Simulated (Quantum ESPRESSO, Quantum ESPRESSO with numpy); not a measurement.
# What limits the mobility in BaO2

Aim: how strongly do carriers in BaO2 couple to the lattice, and what mobility can be expected? The cell was relaxed beforehand at this level; its volume lies 18.0 % under that of the starting entry.

Method: DFT LDA, scalar-relativistic, plane waves, GBRV ultrasoft pseudopotentials, in Quantum ESPRESSO 7.5.

### 1. Set-up

The structure is orthorhombic, space group Cmmm (No. 65). Conventional cell: a = 3.909 Å, b = 6.816 Å, c = 3.460 Å, α = 90.00°, β = 90.00°, γ = 90.00°. Nearest to Ba lie 12 O at 2.71 to 3.18 Å. Nearest to O lie 1 O at 1.48 Å and 6 Ba at 2.71 to 3.18 Å. Farther neighbours and most contacts between anions are not listed.

Structure file:

```cif
data_structure
_symmetry_space_group_name_H-M 'P 1'
_symmetry_Int_Tables_number 1
_cell_length_a 3.9288
_cell_length_b 3.9288
_cell_length_c 3.4601
_cell_angle_alpha 90.000
_cell_angle_beta 90.000
_cell_angle_gamma 120.340
_cell_volume 46.09
loop_
_atom_site_label
_atom_site_type_symbol
_atom_site_fract_x
_atom_site_fract_y
_atom_site_fract_z
_atom_site_occupancy
Ba1 Ba 0.00000 0.00000 0.00000 1
O2 O 0.39134 0.60866 0.50000 1
O3 O 0.60866 0.39134 0.50000 1
```

### 2. Ground state

The self-consistent density of the unstrained cell, on which its band runs build.

Input file scf.in:

```
 &control
    calculation='scf',
    prefix='x',
    outdir='./tmp',
    pseudo_dir='./pseudo',
    tprnfor=.true.,
    tstress=.true.,
 /
 &system
    ibrav=0,
    nat=3,
    ntyp=2,
    ecutwfc=45.0,
    ecutrho=270.0,
    occupations='fixed',
    nbnd=13,
 /
 &electrons
    conv_thr=1.0d-12,
    mixing_beta=0.7,
    electron_maxstep=100,
 /
ATOMIC_SPECIES
 Ba    137.3270  Ba.upf
 O      15.9990  O.upf
CELL_PARAMETERS angstrom
     1.954274262   -3.408227219    0.000000000
     1.954274262    3.408227219    0.000000000
     0.000000000    0.000000000    3.460118279
ATOMIC_POSITIONS crystal
 Ba     0.000000000   0.000000000   0.000000000
 O      0.391342786   0.608657214   0.500000000
 O      0.608657214   0.391342786   0.500000000
K_POINTS automatic
 8 8 6 0 0 0
```

The run is started by

```console
> OMP_NUM_THREADS=1 mpirun -n 4 pw.x -nk 4 -in scf.in > scf.out
```

The program printed:

```text
Program PWSCF v.7.5

     This program is part of the open-source Quantum ESPRESSO suite
     for quantum simulation of materials; please cite
         "P. Giannozzi et al., J. Phys.:Condens. Matter 21 395502 (2009);
         "P. Giannozzi et al., J. Phys.:Condens. Matter 29 465901 (2017);
         "P. Giannozzi et al., J. Chem. Phys. 152 154105 (2020);
     in publications or presentations arising from this work. More details at

     Message from routine setup:
[...]
Computing stress (Cartesian axis) and pressure

     negative rho (up, down):  8.786E-02 0.000E+00
          total   stress  (Ry/bohr**3)                   (kbar)     P=        0.58
   0.00000429   0.00000000   0.00000000            0.63        0.00        0.00
   0.00000000   0.00000248   0.00000000            0.00        0.37        0.00
   0.00000000   0.00000000   0.00000513            0.00        0.00        0.75

     Writing all to output data dir ./tmp/x.save/ :
     XML data file, charge density, pseudopotentials, collected wavefunctions

   JOB DONE.
[key lines of the parts left out:]
!    total energy              =    -135.03137125 Ry
convergence has been achieved in  14 iterations
```

It took 8.7 s on 4 MPI ranks of Arm Neoverse V2, shared host; peak memory 0.09 GiB; 34 s of CPU time.

A gap read on the k-mesh alone can miss the band edges.

Numbers from this step:

```yaml
free_energy: -1837.1954 eV
energy_per_atom: -612.3985 eV
volume_per_atom: 15.36 Å³
pressure: 0.05833 GPa
gap_on_the_ground_state_mesh: 1.655 eV
```

At this level the gap is 1.66 eV on the k-mesh of the self-consistent run, which can miss the band edges.

### 3. Effective masses

Central differences along 13 directions give the curvature at each extremum. Two step lengths are used, which the caption names.

Input file bands.in:

```
 &control
  verbosity = 'high'
    calculation='bands',
    prefix='x',
    outdir='./tmp',
    pseudo_dir='./pseudo',
 /
 &system
  nbnd = 20
    ibrav=0,
    nat=3,
    ntyp=2,
    ecutwfc=45.0,
    ecutrho=270.0,
    occupations='fixed',
 /
 &electrons
  diago_full_acc = .true.
  diago_thr_init = 1.0d-9
    conv_thr=1.0d-12,
    mixing_beta=0.7,
    electron_maxstep=100,
 /
ATOMIC_SPECIES
 Ba    137.3270  Ba.upf
 O      15.9990  O.upf
CELL_PARAMETERS angstrom
     1.954274262   -3.408227219    0.000000000
     1.954274262    3.408227219    0.000000000
     0.000000000    0.000000000    3.460118279
ATOMIC_POSITIONS crystal
 Ba     0.000000000   0.000000000   0.000000000
 O      0.391342786   0.608657214   0.500000000
 O      0.608657214   0.391342786   0.500000000
K_POINTS crystal
 265
   0.000000000  0.000000000  0.000000000 1
   0.002488259  0.002488259  0.000000000 1
  -0.004339490  0.004339490  0.000000000 1
   0.000000000  0.000000000  0.004405559 1
  -0.001309018  0.004827948  0.000000000 1
   0.004827948 -0.001309018  0.000000000 1
   0.001759465  0.001759465  0.003115201 1
   0.001759465  0.001759465 -0.003115201 1
      [... 257 more points cut here ...]
```

The run is started by

```console
> OMP_NUM_THREADS=1 mpirun -n 4 pw.x -nk 4 -in bands.in > bands.out
```

The program printed:

```text
[banner, memory and clock lines left out]
Program PWSCF v.7.5

     Atomic positions and unit cell read from directory:
     ./tmp/x.save/

     Message from routine setup:
     using ibrav=0 with symmetry is DISCOURAGED, use correct ibrav instead

     G-vector sticks info

     bravais-lattice index     =            0
     lattice parameter (alat)  =       7.4243  a.u.
     unit-cell volume          =     311.0510 (a.u.)^3
     number of atoms/cell      =            3
     number of atomic types    =            2
     number of electrons       =        22.00
[...]
17.9178  18.0058  18.7081  18.7328

          k = 0.0000 0.0050 0.0000 (  1579 PWs)   bands (ev):

[...]
17.9172  18.0055  18.7077  18.7319

          k = 0.0000 0.0000 0.0050 (  1583 PWs)   bands (ev):

[...]
17.9177  18.0052  18.6885  18.7529

     [... levels at further points cut ...]
          k = 0.0108-0.0108-0.0108 (  1582 PWs)   bands (ev):

   -16.9607 -11.0989  -4.2654  -1.7704  -1.3415  -1.2840   3.0457   5.9998
     6.5024   7.7439   9.5150  11.3529  14.3371  14.5821  15.7565  16.2242
    17.9198  18.0110  18.6510  18.7773

     XML data file, pseudopotentials, collected wavefunctions
```

Wall time 16 s (4 MPI ranks); peak memory 0.09 GiB; 63 s of CPU time.

This step gave:

```
gap                             : 1.656 eV
least direct gap at the extrema : 1.83 eV
```

Principal masses from central differences at 0.008 and 0.03 1/Å; none where several bands meet, where no mass tensor could be fitted or where the gap at the point is too small for a parabola; 0.04 and 0.08 1/Å away from Γ, extrapolated to zero step, since the plane-wave count jumps with k. Band extrema:

| band | point | k1 | k2 | k3 | valleys in the zone | degeneracy | E - E_VBM (eV) | direct gap there (eV) | m1 (m_e) | m2 (m_e) | m3 (m_e) | DOS mass of one valley (m_e) | conductivity mass (m_e) | non-parabolicity (1/eV) |
| --- | --- | --- | --- | --- | --- | --- | --- | --- | --- | --- | --- | --- | --- | --- |
| conduction | Γ | 0 | 0 | 0 | 1 | 1 | 1.656 | 1.83 | 0.357 | 0.583 | 1.02 | 0.596 | 0.545 | - |
| conduction | T | -0.5 | 0.5 | -0.5 | 1 | 1 | 2.468 | 2.468 | 0.325 | 0.46 | 0.828 | 0.498 | 0.464 | - |
| conduction | S | 0 | -0.5 | 0 | 2 | 1 | 2.632 | 3.026 | 0.32 | 0.542 | 0.829 | 0.524 | 0.486 | - |
| valence | T | -0.5 | 0.5 | -0.5 | 1 | 1 | 0 | 2.468 | 0.462 | 1 | 6.39 | 1.44 | 0.904 | - |
| valence | Γ | 0 | 0 | 0 | 1 | 1 | -0.1745 | 1.83 | 1.6 | 1.65 | 7.39 | 2.69 | 2.2 | - |

The refined gap is 1.656 eV, within a few meV of the value on the ground-state mesh. Spin–orbit coupling is left out, and with these heavy atoms it can move the edges and change the masses.

### 4. Deformation potentials

Levels of different cells share no zero. Differences between bands need none; single edges are taken against the potential at the nuclei.

This step: DFT LDA, scalar-relativistic, plane waves, GBRV ultrasoft pseudopotentials (Quantum ESPRESSO with numpy post-processing).

This step gave:

```
modulus for uniform scaling (Voigt)     : 86.8 GPa
conduction volume potential             : 1.918 eV, from the electrostatic potential at the nuclei
valence volume potential                : 1.694 eV, from the electrostatic potential at the nuclei
longitudinal constants                  : 207.5, 78.8, 205.4 GPa, along x, y and z of the run's Cartesian frame, ions relaxed
effective acoustic potentials           : 2.04, 4.39 eV, electrons and holes, as the scattering model takes them: the volume part, with a shear part where a uniaxial potential or b and d were obtained; below cubic symmetry the r.m.s. over the strain directions that were run, each counted once
bulk modulus                            : 50.2 GPa
volume deformation potential of the gap : 0.224 eV, dE_gap/dlnV
pressure coefficient of the gap         : -81.3 meV/GPa
```

Central differences at +-0.01; hydro per unit volume strain; mean over a degenerate set; potential at the nuclei: smooth potential under a Gaussian of 0.2 Å, mean over atoms; neither reference gives absolute potentials. Deformation, by row:

| strain | band | point | kx (Å⁻¹) | ky (Å⁻¹) | kz (Å⁻¹) | dE/d(strain), from the electrostatic potential at the nuclei (eV) | the same from the deepest semicore band (eV) | lowest branch less the mean (eV) | highest branch less the mean (eV) |
| --- | --- | --- | --- | --- | --- | --- | --- | --- | --- |
| hydro | conduction | Γ | 0 | 0 | 0 | 1.918 | - | - | - |
| hydro | valence | T | 0 | 0.922 | -0.908 | 1.694 | - | - | - |
| xx | conduction | Γ | 0 | 0 | 0 | 1.863 | - | - | - |
| xx | valence | T | 0 | 0.922 | -0.908 | 3.757 | - | - | - |
| yy | conduction | Γ | 0 | 0 | 0 | 2.806 | - | - | - |
| yy | valence | T | 0 | 0.922 | -0.908 | -3.971 | - | - | - |
| zz | conduction | Γ | 0 | 0 | 0 | 1.065 | - | - | - |
| zz | valence | T | 0 | 0.922 | -0.908 | 5.296 | - | - | - |

One per cent more volume, by uniform scaling, moves the gap of 1.66 eV by +2 meV.

### 5. Linear response at Γ

Polar scattering is set by the two dielectric constants and the longitudinal optical modes, which linear response at the zone centre gives.

This step: DFT LDA, scalar-relativistic, plane waves, GBRV ultrasoft pseudopotentials (Quantum ESPRESSO 7.5).

Input file ph.in:

```
phonons
 &inputph
    prefix='x',
    outdir='./tmp',
    fildyn='g.dyn',
    tr2_ph=1.0d-16,
    epsil=.true.,
 /
0.000000000 0.000000000 0.000000000
```

scf.in is that of step 2.

The run is started by

```console
> OMP_NUM_THREADS=1 mpirun -n 4 ph.x -nk 4 -in ph.in > ph.out
```

The program printed:

```text
[banner, memory and clock lines left out]
Program PHONON v.7.5

     ./tmp/x.save/

     IMPORTANT: XC functional enforced from input :
     Exchange-correlation= PZ
                           (   1   1   0   0   0   0   0)
     Any further DFT definition will be discarded
     Please, verify this is what you really want

     G-vector sticks info

     Check: negative core charge=   -0.000002

     negative rho (up, down):  8.786E-02 0.000E+00
     Reading collected, re-writing distributed wavefunctions in ./tmp/

     Number and degeneracy of irreps per q-point
[...]
Mode symmetry, D_2h (mmm)  point group:

     freq (   1-   1) =         -7.3  [cm-1]   --> B_1u            I
     freq (   2-   2) =         -7.2  [cm-1]   --> B_3u            I
     freq (   3-   3) =         -6.6  [cm-1]   --> B_2u            I
     freq (   4-   4) =         60.1  [cm-1]   --> B_3u            I
     freq (   5-   5) =        181.9  [cm-1]   --> B_1u            I
     freq (   6-   6) =        182.8  [cm-1]   --> B_1g            R
     freq (   7-   7) =        214.2  [cm-1]   --> B_2u            I
     freq (   8-   8) =        265.9  [cm-1]   --> B_2g            R
     freq (   9-   9) =        876.2  [cm-1]   --> A_g             R
```

Elapsed: 2.7 min, on 4 MPI ranks; peak memory 0.14 GiB.

ε∞:

```
4.33 0.00 0.00
0.00 4.11 0.00
0.00 0.00 4.13
```

Born charge (rows field, columns displacement), before the sum rule (e), principal values of the symmetric part by kind of site:

| atom | atoms with these values | low | middle | high | mean |
| --- | --- | --- | --- | --- | --- |
| Ba1 | 1 | 2.35 | 3.13 | 3.34 | 2.94 |
| O2 | 2 | -1.67 | -1.57 | -1.18 | -1.47 |

In full for Ba1:

```
3.34 0.00 0.00
0.00 2.35 0.00
0.00 0.00 3.13
```

Normalised displacements of the dynamical-matrix file; no sum rule. Modes at Γ, with each element's share of the kinetic energy (negative means imaginary):

| mode | frequency (cm⁻¹) | symmetry | Ba % | O % |
| --- | --- | --- | --- | --- |
| 1 | -7.3 | B_1u I | 81 | 19 |
| 2 | -7.2 | B_3u I | 80 | 20 |
| 3 | -6.6 | B_2u I | 81 | 19 |
| 4 | 60.1 | B_3u I | 20 | 80 |
| 5 | 181.9 | B_1u I | 19 | 81 |
| 6 | 182.8 | B_1g R | 0 | 100 |
| 7 | 214.2 | B_2u I | 19 | 81 |
| 8 | 265.9 | B_2g R | 0 | 100 |
| 9 | 876.2 | A_g R | 0 | 100 |

Displacements in mode 4 (60.1 cm⁻¹), the largest set to 1:
```
Ba1  0.00  0.24  0.00
O2   0.00 -1.00  0.00
O3   0.00 -1.00  0.00
```

Displacements in mode 8 (265.9 cm⁻¹), the largest set to 1:
```
Ba1  0.00  0.00  0.00
O2   0.00  0.00  1.00
O3   0.00  0.00 -1.00
```

The principal values of the ε∞ are 4.11, 4.13 and 4.33. Mean Born charge (rows field, columns displacement), before the sum rule: Ba1 2.94, O2 -1.47 e.

### 6. dynmat.x

The dynamical matrix is diagonalised with the sum rule, and the modes' dipoles give the ionic part of the static constant.

Input file dynmat.in:

```
 &input
    fildyn='g.dyn',
    asr='simple',
    fileig='dynmat.eig',
    lperm=.true.,
 /
```

The run is started by

```console
> dynmat.x -in dynmat.in > dynmat.out
```

The program printed:

```text
[banner, memory and clock lines left out]
Program DYNMAT v.7.5

     Reading Dynamical Matrix from file g.dyn
     ...Force constants read
     ...epsilon and Z* read
     A direction for q was not specified:TO-LO splitting will be absent

     Polarizability (A^3 units)
     multiply by 0.484824 for Clausius-Mossotti correction
        12.221633    0.000000    0.000000
        -0.000000   11.389848    0.000000
         0.000000    0.000000   11.466880

     IR activities are in (D/A)^2/amu units

# mode   [cm-1]    [THz]      IR
    1     -0.00   -0.0000    0.0000
[...]
... with zone-center polar mode contributions
[...]
0.000000   65.017102   -0.000000
         0.000000   -0.000000   16.263558

0    -0.000000   0.000000   )
 (  0.000000   0.000000     0.000000   0.000000    -0.707107   0.000000   )
 (  0.000000   0.000000     0.000000   0.000000     0.707107   0.000000   )
     freq (    9) =      26.270525 [THz] =     876.290391 [cm-1]
 ( -0.000000   0.000000     0.000000   0.000000     0.000000   0.000000   )
 (  0.000000   0.000000     0.707107   0.000000     0.000000   0.000000   )
 (  0.000000   0.000000    -0.707107   0.000000     0.000000   0.000000   )
 **************************************************************************
```

It took 0.47 s on 1 thread; peak memory 0.14 GiB.

Unit eigenvectors of the mass-weighted matrix after the sum rule; no LO-TO term. The modes at Γ (shares of kinetic energy by element, %):

| mode | frequency (cm⁻¹) | symmetry | Ba % | O % |
| --- | --- | --- | --- | --- |
| 1 | 0.0 | B_1u I | 81 | 19 |
| 2 | 0.0 | B_3u I | 81 | 19 |
| 3 | 0.0 | B_2u I | 81 | 19 |
| 4 | 61.2 | B_3u I | 19 | 81 |
| 5 | 182.3 | B_1u I | 19 | 81 |
| 6 | 183.2 | B_1g R | 0 | 100 |
| 7 | 214.5 | B_2u I | 19 | 81 |
| 8 | 266.2 | B_2g R | 0 | 100 |
| 9 | 876.3 | A_g R | 0 | 100 |

Each mode apart, no LO-TO term. Infrared lines, with heights relative to the strongest:

| position (cm⁻¹) | label | IR intensity, relative |
| --- | --- | --- |
| 61 | B_3u I | 50 |
| 182 | B_1u I | 88 |
| 183 | B_1g R | 0.0 |
| 214 | B_2u I | 100 |
| 266 | B_2g R | 0.0 |
| 876 | A_g R | 0.0 |

ε₀ (ions relaxed, fixed cell):

```
14.32  0.00  0.00
 0.00 65.02  0.00
 0.00  0.00 16.26
```

The highest mode in this list at Γ, 876.3 cm⁻¹, is mostly motion of O (100 % of the kinetic energy). The strongest infrared line lies at 214 cm⁻¹ (B_2u I), followed by 182 (B_1u I) and 61 (B_3u I).

### 7. Zone-centre modes with the field of longitudinal waves

Input file dynmat.in:

```
 &input
    fildyn='g.dyn',
    asr='simple',
    fileig='dynmat.eig',
    q(1)=1.0,
    q(2)=0.0,
    q(3)=0.0,
 /
```

The run is started by

```console
> dynmat.x -in dynmat.in > dynmat.out
```

The program printed:

```text
[banner, memory and clock lines left out]
Program DYNMAT v.7.5

     Reading Dynamical Matrix from file g.dyn
     ...Force constants read
     ...epsilon and Z* read

     Polarizability (A^3 units)
     multiply by 0.484824 for Clausius-Mossotti correction
        12.221633    0.000000    0.000000
        -0.000000   11.389848    0.000000
         0.000000    0.000000   11.466880

     IR activities are in (D/A)^2/amu units

# mode   [cm-1]    [THz]      IR
    1     -0.00   -0.0000    0.0000
    2      0.00    0.0000    0.0000
    3      0.00    0.0000    0.0000
[...]
freq (    7) =       7.979404 [THz] =     266.164269 [cm-1]
 (  0.000000   0.000000     0.000000   0.000000    -0.000000   0.000000   )
 ( -0.000000   0.000000    -0.000000   0.000000    -0.707107   0.000000   )
 (  0.000000   0.000000    -0.000000   0.000000     0.707107   0.000000   )
     freq (    8) =      11.689839 [THz] =     389.931070 [cm-1]
[...]
freq (    9) =      26.270525 [THz] =     876.290391 [cm-1]
[...]
(  0.000000   0.000000    -0.707107   0.000000     0.000000   0.000000   )
 (  0.000000   0.000000     0.707107   0.000000     0.000000   0.000000   )
 **************************************************************************
```

It took 0.47 s on 1 thread; peak memory 0.14 GiB.

(Continued in part 2 of 2.)

[Launcher and loader lines and one remark on files are left out of these logs.]

[Logs are printed without paths, hosts, clocks, repeated set-up lines and the standing remarks that a program may print on its own settings, such as how far it seeks lower states.]

[Hosts, paths, dates, database ids (printed as entryN), source tags and the programs' standing remarks are cut or masked in the printed files.]
